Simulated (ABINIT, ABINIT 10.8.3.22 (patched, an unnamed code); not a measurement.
**A GW run on BP (P6_3mc) in ABINIT, with inputs changed**

A base run on BP (P6_3mc), then changed inputs.

Calculated with ABINIT 10.8.3.22 (patched build); LDA and many-body steps on it, plane waves.

## Step 1: The starting structure

Symmetry: P6_3mc, No. 186, hexagonal system. Conventional cell: a = 3.188 Å, b = 3.188 Å, c = 5.290 Å, α = 90.00°, β = 90.00°, γ = 120.00°. Nearest to B lie 4 P at 1.96 to 1.98 Å. Nearest to P lie 4 B at 1.96 to 1.98 Å. Farther neighbours are not listed.

As a file:

```cif
data_structure
_symmetry_space_group_name_H-M 'P 1'
_symmetry_Int_Tables_number 1
_cell_length_a 3.1883
_cell_length_b 3.1883
_cell_length_c 5.2901
_cell_angle_alpha 90.000
_cell_angle_beta 90.000
_cell_angle_gamma 120.000
_cell_volume 46.57
loop_
_atom_site_label
_atom_site_type_symbol
_atom_site_fract_x
_atom_site_fract_y
_atom_site_fract_z
_atom_site_occupancy
B1 B 0.66667 0.33333 0.50041 1
B2 B 0.33333 0.66667 0.00041 1
P3 P 0.66667 0.33333 0.87459 1
P4 P 0.33333 0.66667 0.37459 1
```

The cell and positions are those that the Materials Project relaxed with its own functionals (PBE, PBE+U or r2SCAN), kept fixed. This is not the form that BP usually takes at ambient conditions.

## Step 2: Screening, 3×3×2 mesh, 51 bands, screening to 114.3 eV

This step: ABINIT 10.8.3.22 (patched build); RPA screening on LDA, plane waves, norm-conserving pseudopotentials.

The RPA dielectric matrix is built and inverted for each q.

run.abi

```
acell 3*1.0 Angstrom
rprim 
  3.188315636131 0.000000000018 0.000000000000
  -1.594157818081 2.761162336164 0.000000000000
  0.000000000000 0.000000000000 5.290073530000
ntypat 2
znucl 5 15
natom 4
typat 1 1 2 2
xred 
  0.666666666667 0.333333333333 0.500407340000
  0.333333333333 0.666666666667 0.000407340000
  0.666666666667 0.333333333333 0.874592660000
  0.333333333333 0.666666666667 0.374592660000
pp_dirpath "pseudos"
pseudos "B.upf, P.upf"
ecut 34
ngkpt 3 3 2
nshiftk 1
shiftk 0 0 0
kptopt 1
chksymbreak 0
istwfk *1
occopt 1
irdwfk 1
optdriver 3
nband 51
ecuteps 4.2
inclvkb 2
awtr 1
symchi 1
indata_prefix "in"
outdata_prefix "out"
tmpdata_prefix "tmp"
```

Launch:

```console
$ abinit run.abi > log
```

Log:

```text
.Version 10.8.3.22 of ABINIT. v10.8.2 released Aug 2026.

 Symmetries : space group P6_3 m c (#186); Bravais hP (primitive hexag.)
[... echo of the input left out ...]
== DATASET  1 ==================================================================
-   mpi_nproc: 1, omp_nthreads: -1 (-1 if OMP is not activated)

--- !DatasetInfo
iteration_state: {dtset: 1, }
dimensions: {natom: 4, nkpt: 6, mband: 51, nsppol: 1, nspinor: 1, nspden: 1, mpw: 2994, }
cutoff_energies: {ecut:  34.0, pawecutdg:  -1.0, }
electrons: {nelect:   1.60000000E+01, charge:   0.00000000E+00, occopt:   1.00000000E+00, tsmear:   1.00000000E-02, }

 SCREENING: Calculation of the susceptibility and dielectric matrices

 Based on a program developped by R.W. Godby, V. Olevano, G. Onida, and L. Reining.
 Incorporated in ABINIT by V. Olevano, G.-M. Rignanese, and M. Torrent.
.Using double precision arithmetic ; gwpc =  8

[... cell and pseudopotentials left out ...]
--------------------------------------------------------------------------------

 ==== K-mesh for the wavefunctions ====
 Number of points in the irreducible wedge :     6
[... list of points left out ...]
 Together with 12 symmetry operations and time-reversal symmetry
 yields    18 points in the full Brillouin Zone.

 ==== Q-mesh for the screening function ====
 Number of points in the irreducible wedge :     6
[... list of points left out ...]
 Together with 12 symmetry operations and time-reversal symmetry
 yields    18 points in the full Brillouin Zone.

 setmesh: FFT mesh size selected  =    20x   20x   36
          total number of points  =        14400

 vcoul_init : cutoff-mode = AUXILIARY_FUNCTION
 q-points for optical limit:   1
     1)      0.000010    0.000020    0.000030

- screening: taking advantage of time-reversal symmetry
- Maximum band index for partially occupied states nbvw = 8
- Remaining bands to be divided among processors   nbcw = 43
- Number of bands treated by each node ~43

 Number of electrons calculated from density =   16.0000; Expected =   16.0000
 average of density, n =  0.050911
 r_s =    1.6738
 omega_plasma =   21.7651 [eV]

 calculating chi0 at frequencies [eV] :
  1    0.000000E+00    0.000000E+00
  2    0.000000E+00    2.176506E+01

--------------------------------------------------------------------------------
  q-point number  1        q = ( 0.000000, 0.000000, 0.000000) [r.l.u.]
--------------------------------------------------------------------------------
[... chi0 elements left out ...]
 For q-point:  0.000010 0.000020 0.000030
  dielectric constant =  12.9209
  dielectric constant without local fields =  14.2833

  Average fulfillment of the sum rule on Im[epsilon] for q-point    1 :     65.77  [%]
[... wings left out ...]
  q-point number  2        q = ( 0.333333, 0.000000, 0.000000) [r.l.u.]
--------------------------------------------------------------------------------
[... chi0 elements left out ...]
  Average fulfillment of the sum rule on Im[epsilon] for q-point    2 :     73.97  [%]

 [... 4 further q-points ...]
```

Wall time 7.6 s (1 MPI rank of Intel Xeon 6975P-C (Granite Rapids), shared host); peak memory 0.15 GiB.

This step gave:

| Item | Value |
| --- | --- |
| ε∞ with local fields, on this mesh, along the program's q direction | 12.92 |
| the same without local fields | 14.28 |
| plasma frequency | 21.77 eV |
| plane waves in the screening matrix | 135 |

Local fields lower ε∞ by 10 %. On a Γ-centred mesh this coarse the value itself is usually too large, while a short band sum pulls it down.

## Step 3: Base

The self-energy is evaluated for the states that the input lists, and the levels follow from it, in one-shot runs by the linearised quasiparticle equation.

This step: G0W0 on LDA, plane waves, norm-conserving pseudopotentials.

Changes to run.abi since step 2:

```diff
@@ -25,8 +25,17 @@
 irdwfk 1
-optdriver 3
+optdriver 4
 nband 51
+gwcalctyp 0
+ecutsigx 34
+symsigma 1
+nkptgw 2
+kptgw 
+  0.0000000000 0.0000000000 0.0000000000
+  0.3333333333 0.3333333333 0.0000000000
+bdgw 
+  7 10
+  6 11
 ecuteps 4.2
-inclvkb 2
-awtr 1
-symchi 1
+irdscr 1
+ppmodel 1
 indata_prefix "in"
```

Launch:

```console
$ abinit run.abi > log
```

Log:

```text
.Version 10.8.3.22 of ABINIT. v10.8.2 released Aug 2026.

 Symmetries : space group P6_3 m c (#186); Bravais hP (primitive hexag.)
[... echo of the input left out ...]
== DATASET  1 ==================================================================
-   mpi_nproc: 1, omp_nthreads: -1 (-1 if OMP is not activated)

--- !DatasetInfo
iteration_state: {dtset: 1, }
dimensions: {natom: 4, nkpt: 6, mband: 51, nsppol: 1, nspinor: 1, nspden: 1, mpw: 2994, }
cutoff_energies: {ecut:  34.0, pawecutdg:  -1.0, }
electrons: {nelect:   1.60000000E+01, charge:   0.00000000E+00, occopt:   1.00000000E+00, tsmear:   1.00000000E-02, }

 SIGMA: Calculation of the GW corrections

 Based on a program developped by R.W. Godby, V. Olevano, G. Onida, and L. Reining.
 Incorporated in ABINIT by V. Olevano, G.-M. Rignanese, and M. Torrent.
.Using double precision arithmetic ; gwpc =  8

[... cell and pseudopotentials left out ...]
--------------------------------------------------------------------------------

 ==== K-mesh for the wavefunctions ====
 Number of points in the irreducible wedge :     6
[... list of points left out ...]
 Together with 12 symmetry operations and time-reversal symmetry
 yields    18 points in the full Brillouin Zone.

 ==== Q-mesh for screening function ====
 Number of points in the irreducible wedge :     6
[... list of points left out ...]
 Together with 12 symmetry operations and time-reversal symmetry
 yields    18 points in the full Brillouin Zone.

 vcoul_init : cutoff-mode = AUXILIARY_FUNCTION
 q-points for optical limit:   1
     1)      0.000010    0.000020    0.000030
 setmesh: FFT mesh size selected  =    27x   27x   54
          total number of points  =        39366

 Number of electrons calculated from density =   16.0000; Expected =   16.0000
 average of density, n =  0.050911
 r_s =    1.6738
 omega_plasma =   21.7651 [eV]

 === KS Band Gaps ===
  >>>> For spin  1
   Minimum direct gap =   2.7295 [eV], located at k-point      :   0.0000  0.0000  0.0000
   Fundamental gap    =   0.9250 [eV], Top of valence bands at :   0.0000  0.0000  0.0000
                                       Bottom of conduction at :   0.3333  0.3333  0.0000
 SIGMA fundamental parameters:
 PLASMON POLE MODEL  1
 number of plane-waves for SigmaX                 2973
 number of plane-waves for SigmaC and W            135
 number of plane-waves for wavefunctions          2973
 number of bands                                    51
 number of independent spin polarizations            1
 number of spinorial components                      1
 number of k-points in IBZ                           6
 number of q-points in IBZ                           6
 number of symmetry operations                      12
 number of k-points in BZ                           18
 number of q-points in BZ                           18
 number of frequencies for dSigma/dE                 9
 frequency step for dSigma/dE [eV]                0.25
 number of omega for Sigma on real axis              0
 max omega for Sigma on real axis  [eV]           0.00
 zcut for avoiding poles [eV]                     0.10

 EPSILON^-1 parameters (SCR file):
 dimension of the eps^-1 matrix on file            135
 dimension of the eps^-1 matrix used               135
 number of plane-waves for wavefunctions          2973
 number of bands                                    51
 number of q-points in IBZ                           6
 number of frequencies                               2
 number of real frequencies                          1
 number of imag frequencies                          1

 matrix elements of self-energy operator (all in [eV])

 Perturbative Calculation

--- !SelfEnergy_ee
iteration_state: {dtset: 1, }
kpoint     : [   0.000,    0.000,    0.000, ]
spin       : 1
KS_gap     :    2.730
QP_gap     :    3.547
Delta_QP_KS:    0.817
data: !SigmaeeData |
     Band     E0 <VxcDFT>   SigX SigC(E0)      Z dSigC/dE  Sig(E)    E-E0       E
        7   7.603 -13.385 -15.355   1.987   0.797  -0.255 -13.371   0.014   7.617
        8   7.603 -13.385 -15.355   1.987   0.797  -0.255 -13.371   0.014   7.617
        9  10.332 -11.841  -6.800  -4.003   0.801  -0.249 -11.009   0.831  11.164
       10  10.332 -11.841  -6.800  -4.003   0.801  -0.249 -11.009   0.831  11.164

--- !SelfEnergy_ee
iteration_state: {dtset: 1, }
kpoint     : [   0.333,    0.333,    0.000, ]
spin       : 1
KS_gap     :    5.738
QP_gap     :    6.642
Delta_QP_KS:    0.903
data: !SigmaeeData |
     Band     E0 <VxcDFT>   SigX SigC(E0)      Z dSigC/dE  Sig(E)    E-E0       E
        6   2.580 -12.132 -15.354   3.015   0.774  -0.291 -12.293  -0.160   2.419
        7   2.580 -12.132 -15.354   3.015   0.774  -0.291 -12.293  -0.160   2.419
        8   2.790 -12.129 -15.324   2.949   0.778  -0.285 -12.321  -0.191   2.598
        9   8.528 -10.277  -5.701  -3.706   0.818  -0.222  -9.565   0.712   9.240
       10  14.875 -12.471  -5.829  -5.265   0.775  -0.290 -11.404   1.068  15.943
       11  14.875 -12.471  -5.829  -5.265   0.775  -0.290 -11.404   1.068  15.943

== END DATASET(S) ==============================================================
================================================================================

 -outvars: echo values of variables after computation  --------
           etotal      0.0000000000E+00
            nband          51
             nkpt           6
          spgroup         186
 [... the other variables as echoed above ...]

 Calculation completed.
```

It took 4.8 s on 1 MPI rank; peak memory 0.15 GiB.

Numbers from this step:

- G0W0 gap on the points computed: 1.623 eV
- starting gap on the mesh: 0.9249 eV
- k of the valence top: 0, 0, 0
- k of the conduction bottom: 0.3333, 0.3333, 0
- Z at the valence top: 0.797
- Z at the conduction bottom: 0.818
- least direct G0W0 gap on the computed points: 3.547 eV

The gap on the mesh goes from 0.92 eV to 1.62 eV, a correction of +0.70 eV.

[end of part 1 of 2]

[Paths, hosts, dates, memory and timing lines, banners, echoed tables and standing remarks are left out of the program output.]

[Logs are printed without paths, hosts, clocks, repeated set-up lines and the standing remarks that a program may print on its own settings, such as how far it seeks lower states.]

[Runs of the session that timed out or met a known fault of the program may be left out.]

[Hosts, paths, dates, database ids (printed as entryN), source tags and the programs' standing remarks are cut or masked in the printed files.]

[G0W0 gaps are taken among the corrected bands and points alone; a level outside them can change the order at an edge.]

[Where the unnamed code stands beside ABINIT at settings called matched, ABINIT's density can come from a denser mesh and the files from another edition; pairs whose starting gaps differed by over 0.03 eV were left out, so agreement reads better than it is.]
